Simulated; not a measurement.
# The ZnS/ZnSe superlattice along [001]: levels across the interface, part 2 of 2

How do the two sides of the ZnS/ZnSe superlattice along [001] line up?

DFT, LDA, plane-wave PAW, scalar-relativistic; PAW set soft_1.

So far: Starting point; Relaxation; Layer-resolved bands, DOS and potential.

## 3. Layer-resolved bands, DOS and potential (continued)

The intensity has structure finer than the step of the table below, so its rows give means over 1 eV, whole bins alone (the curve runs from -15.6 to 1.44 eV). Peaks (eV: height): Zn L-alpha -6.7: 100.0; S K-beta -2.3: 100.0; S K-beta, E along x -2.3: 101; S K-beta, E along y -2.3: 101; S K-beta, E along z -2.3: 98.1.

Shapes are the site's partial DOS without matrix elements, which overweights lines from ligand s bands. The intensity by emission energy less the core level's binding energy, zero at the valence-band maximum; means over each step; 7 of 11 lines; values in % of the unpolarised maximum:

```tsv
emission energy less the core level's binding energy (eV)	Zn L-alpha	S K-beta	S K-beta, E along x	S K-beta, E along y	S K-beta, E along z	S L2,3	Se K-beta valence
-15	0.317	0.357	0.358	0.358	0.354	0.342	1.94
-14	0.547	0.581	0.580	0.580	0.583	10.3	2.47
-13	1.30	1.01	1.00	1.00	1.03	75.5	3.11
-12	1.18	0.836	0.837	0.837	0.834	29.0	3.71
-11	1.11	0.914	0.924	0.924	0.894	0.517	4.65
-10	1.81	1.33	1.35	1.35	1.29	0.147	6.40
-9	3.93	2.38	2.44	2.44	2.27	0.0820	9.77
-8	16.5	8.36	8.68	8.68	7.73	0.0752	17.0
-7	77.8	29.2	30.1	30.1	27.2	1.12	28.9
-6	55.5	30.3	31.1	31.1	28.7	3.11	40.8
-5	11.4	42.1	42.5	42.5	41.3	3.65	53.6
-4	4.59	47.7	47.4	47.4	48.2	2.97	66.3
-3	3.09	85.6	86.1	86.1	84.6	1.97	86.3
-2	2.45	95.7	95.9	95.9	95.2	1.09	98.7
-1	1.64	56.6	54.0	54.0	61.7	0.363	84.2
0	0.783	15.4	14.2	14.2	17.7	0.0577	51.3
```

Recipe: projected DOS times atomic cross section and asymmetry factor (unpolarised light, 60° from the beam), occupied states only, Fermi edge at 20 K, a Lorentzian width of 0.05 eV growing by 0 eV per eV of binding energy, and a resolution of 0.45 eV. Curves are cut 10 eV under the photon energy, above any shell that the free atom's threshold puts out of reach, or at the lower edge of the window: 11.2 eV at 21.2 eV, 15.6 eV at 40.8 eV, 15.6 eV at 100 eV, 15.6 eV at 1486.7 eV and 15.6 eV at 5950 eV. A star in tables and legends marks shells that hold the states left over by the projection (1.1 % of the filled ones), a stand-in for orbitals that the files don't project on. Matrix elements of the solid and inelastic losses aren't modelled, nor non-dipole terms, which matter above 3 keV.

Share of each shell in the spectrum's area (%), by photon energy:

```tsv
shell	21.2 eV	40.8 eV	100 eV	1486.7 eV	5950 eV
Zn 4s	0.1	0.5	0.2	2.0	7.8
Zn 3d	30.1	87.2	92.6	69.2	23.5
S 3s	0.0	2.5	1.4	6.0	14.7
S 3p	24.2	4.2	4.2	4.2	2.9
Se 4s	0.0	0.9	0.8	6.8	29.1
Se 4p	45.4	4.7	0.8	11.7	21.7
```

Regions along c: ZnS middle from 2.6 to 6.5 Å, ZnSe middle from 13.4 to 17.4 Å.

The largest force component on a free atom is 0.001 eV/Å, so the atoms are at rest for these settings too.

## 4. An end member: ZnS

System of this step: ZnS. The structure is cubic, space group F-43m (No. 216). The conventional cell has a = 5.404 Å, b = 5.404 Å, c = 5.404 Å, α = 90.00°, β = 90.00°, γ = 90.00°. Nearest to Zn lie 4 S at 2.34 Å. Nearest to S lie 4 Zn at 2.34 Å. Farther neighbours and most contacts between anions are not listed.

The pure end member fixes one end of the scale.

The input, input.yaml:

```yaml
crystal:
  lattice:
    - [3.8212050455, 0.0, 0.0]
    - [0.0, 3.8212050455, 0.0]
    - [0.0, 0.0, 5.404]
  atoms:
    - { symbol: Zn, position: [0.0, 0.0, 0.0] }
    - { symbol: S, position: [0.5, 0.0, 0.25] }
    - { symbol: Zn, position: [0.5, 0.5, 0.5] }
    - { symbol: S, position: [0.0, 0.5, 0.75] }
kpoints:
  mp_grid: { grid: [8, 8, 6] }
scf:
  occupations: { method: fermi_dirac, width: 0.02 }
  n_extra_bands: 8
hamiltonian:
  xc: lda
  pseudopotentials: { kind: paw, paw: { folder: soft_1 }, xc_functional: pbe }
output:
  forces: true
  stress: true
  write_potential: true
  volumetric_format: []
  dos:
    projected: true
    de: 0.05
    e_range: [-30, 12]
    nscf_kmesh: { grid: [12, 12, 8] }
```

On the command line:

```
> dft run input.yaml --threads 4 --pin off --max-ram 11264MiB --backend cpu --events-out ev --progress --plain --runs-dir out
```

It took 10 s on 4 threads of Arm Neoverse V1, shared host; peak memory 0.42 GiB; 40 s of CPU time.

Numbers from this step:

- free energy: -8234.8158 eV
- Fermi energy: 6.429 eV
- symmetry operations: 16
- pressure: -4.555 GPa
- gap on the k-mesh: 1.853 eV
- share of occupied states in no projected shell: 0.0111 of the occupied states in the window

From the valence-band maximum. Planar mean, electrostatic potential against z:

z (Å), planar mean, electrostatic potential (eV) and a bar from the least value:
```
     0.00      -5.13 
     0.14      -4.85 ###
     0.27      -4.11 #########
     0.41      -3.12 ##################
     0.54      -2.24 ##########################
     0.68      -1.81 ##############################
     0.81      -1.91 #############################
     0.95      -2.31 ##########################
     1.08      -2.75 ######################
     1.22      -3.02 ###################
     1.49      -3.02 ###################
     1.62      -2.75 ######################
     1.76      -2.31 ##########################
     1.89      -1.91 #############################
     2.03      -1.81 ##############################
     2.16      -2.24 ##########################
     2.30      -3.12 ##################
     2.43      -4.11 #########
     2.57      -4.85 ###
     2.70      -5.13 
     2.84      -4.85 ###
     2.97      -4.11 #########
     3.11      -3.12 ##################
     3.24      -2.24 ##########################
     3.38      -1.81 ##############################
     3.51      -1.91 #############################
     3.65      -2.31 ##########################
     3.78      -2.75 ######################
     4.05      -3.08 ###################
     4.19      -3.02 ###################
     4.32      -2.75 ######################
     4.46      -2.31 ##########################
     4.59      -1.91 #############################
     4.73      -1.81 ##############################
     4.86      -2.24 ##########################
     5.00      -3.12 ##################
     5.13      -4.11 #########
     5.27      -4.85 ###
```

The spectra weight each projected shell by its atomic cross section (Dirac–Hartree–Slater) and angular factor, for linear light with the analyser at 0° from the polarisation. Broadening, on top of any smearing of the DOS itself: a Gaussian of 0.45 eV and a Lorentzian of 0.05 eV plus 0.03 times the binding energy (full widths), Fermi edge at 20 K. Curves are cut 10 eV under the photon energy, above any shell that the free atom's threshold puts out of reach, or at the lower edge of the window: 11 eV at 21.2 eV, 14.6 eV at 40.8 eV, 14.6 eV at 1486.7 eV, 14.6 eV at 5414.7 eV and 14.6 eV at 5950 eV. Dipole terms alone, which is rough above 3 keV; no background, satellites or final-state effects.

How the area divides among the shells (%):

```tsv
shell	21.2 eV	40.8 eV	1486.7 eV	5414.7 eV	5950 eV
Zn 4s	0.1	1.2	2.9	13.6	14.7
Zn 3d	19.6	76.8	70.4	27.0	24.0
S 3s	0.0	13.2	17.5	52.9	55.2
S 3p	79.9	8.8	9.0	6.2	5.8
```

Cross sections used, in Mb an electron:

```tsv
shell	21.2 eV	40.8 eV	1486.7 eV	5414.7 eV	5950 eV
Zn 4s	0.018	0.047	4.0e-4	2.8e-5	2.2e-5
Zn 3d	0.39	0.76	0.0011	8.0e-6	5.4e-6
S 3s	-	0.21	9.8e-4	4.3e-5	3.4e-5
S 3p	1.1	0.14	2.5e-4	3.5e-6	2.5e-6
```

## 5. An end member: ZnSe

System of this step: ZnSe. It takes space group I-4m2 (No. 119, tetragonal). The conventional cell has a = 3.821 Å, b = 3.821 Å, c = 5.958 Å, α = 90.00°, β = 90.00°, γ = 90.00°. Nearest to Zn lie 4 Se at 2.42 Å. Nearest to Se lie 4 Zn at 2.42 Å. Farther neighbours and most contacts between anions are not listed.

input.yaml, the sections that differ from step 4:

```yaml
crystal:
  lattice:
    - [3.8212050455, 0.0, 0.0]
    - [0.0, 3.8212050455, 0.0]
    - [0.0, 0.0, 5.95756]
  atoms:
    - { symbol: Zn, position: [0.0, 0.0, 0.0] }
    - { symbol: Se, position: [0.5, 0.0, 0.25] }
    - { symbol: Zn, position: [0.5, 0.5, 0.5] }
    - { symbol: Se, position: [0.0, 0.5, 0.75] }
# kpoints, scf, hamiltonian, output: as in step 4
```

Elapsed: 15 s, on 4 threads; peak memory 0.51 GiB; 59 s of CPU time.

This step gave:

* free energy: -17261.6451 eV
* Fermi energy: 7.503 eV
* pressure: -0.7704 GPa
* gap on the k-mesh: 1.023 eV
* share of occupied states in no projected shell: 0.0109 of the occupied states in the window

From the valence-band maximum. Planar mean, electrostatic potential against z:

```tsv
z (Å)	planar mean, electrostatic potential (eV)
0.00	-5.71
0.15	-5.36
0.30	-4.42
0.45	-3.22
0.60	-2.21
0.74	-1.60
0.89	-1.26
1.04	-1.02
1.19	-0.719
1.34	-0.349
1.64	-0.349
1.79	-0.719
1.94	-1.02
2.09	-1.26
2.23	-1.60
2.38	-2.21
2.53	-3.22
2.68	-4.42
2.83	-5.36
2.98	-5.71
3.13	-5.36
3.28	-4.42
3.43	-3.22
3.57	-2.21
3.72	-1.60
3.87	-1.26
4.02	-1.02
4.17	-0.719
4.47	-0.189
4.62	-0.349
4.77	-0.719
4.92	-1.02
5.06	-1.26
5.21	-1.60
5.36	-2.21
5.51	-3.22
5.66	-4.42
5.81	-5.36
```

The spectra weight each projected shell by its atomic cross section (Dirac–Hartree–Slater) and angular factor, for unpolarised light with the analyser at 60° from the beam. Broadening, on top of any smearing of the DOS itself: a Gaussian of 0.6 eV and a Lorentzian of 0.2 eV plus 0.08 times the binding energy (full widths), Fermi edge at 20 K. Curves are cut 10 eV under the photon energy, above any shell that the free atom's threshold puts out of reach, or at the lower edge of the window: 11.2 eV at 21.2 eV, 15.2 eV at 60 eV, 15.2 eV at 1486.7 eV, 15.2 eV at 2984.3 eV and 15.2 eV at 5414.7 eV. Dipole terms alone, which is rough above 3 keV; no background, satellites or final-state effects.

Share of each shell in the spectrum's area (%), by photon energy:

```tsv
shell	21.2 eV	60 eV	1486.7 eV	2984.3 eV	5414.7 eV
Zn 4s	0.1	0.3	1.9	3.7	5.7
Zn 3d	24.8	95.4	63.9	38.8	20.0
Se 4s	0.0	1.9	12.5	25.9	41.1
Se 4p	74.9	2.3	21.6	31.4	33.1
```

Cross sections used, in Mb an electron:

```tsv
shell	21.2 eV	60 eV	1486.7 eV	2984.3 eV	5414.7 eV
Zn 4s	0.018	0.040	4.0e-4	1.0e-4	2.8e-5
Zn 3d	0.39	0.93	0.0011	8.5e-5	8.0e-6
Se 4s	-	0.091	0.0011	2.8e-4	8.1e-5
Se 4p	2.0	0.044	6.9e-4	1.3e-4	2.4e-5
```

## 6. Outcome

In words: No offset is given: the bulk runs kept a spacing along [001] that differs by 4.7 % from that of the relaxed layers, so they aren't the layers' strain state. A full set of core levels wasn't obtained in this session. At 21.2 eV the valence spectrum has its highest listed peaks within 10.8 eV at 2.1 eV (Se 4p), 5.1 eV (Se 4p) and 6.7 eV (Zn 3d). At 1486.7 eV the valence spectrum has its highest listed peak within 13 eV at 6.6 eV (Zn 3d). The shell named is the one with most of the intensity, cross sections included, not always the one with most states there. In the main run, from 1486.7 eV towards hard X-rays the Se 4s share grows by 22 points, as its cross section falls more slowly with photon energy than those of the shells it gains on. Semilocal functionals put filled localised shells such as Zn 3d too near the top of the filled states.

[Logs are printed without paths, hosts, clocks, repeated set-up lines and the standing remarks that a program may print on its own settings, such as how far it seeks lower states.]

[Hosts, paths, dates, database ids (printed as entryN), source tags and the programs' standing remarks are cut or masked in the printed files.]

[Maps of the electrostatic potential energy from the program leave out the sawtooth potential of an applied field or a dipole correction, so their vacuum need not be flat; work functions include it.]
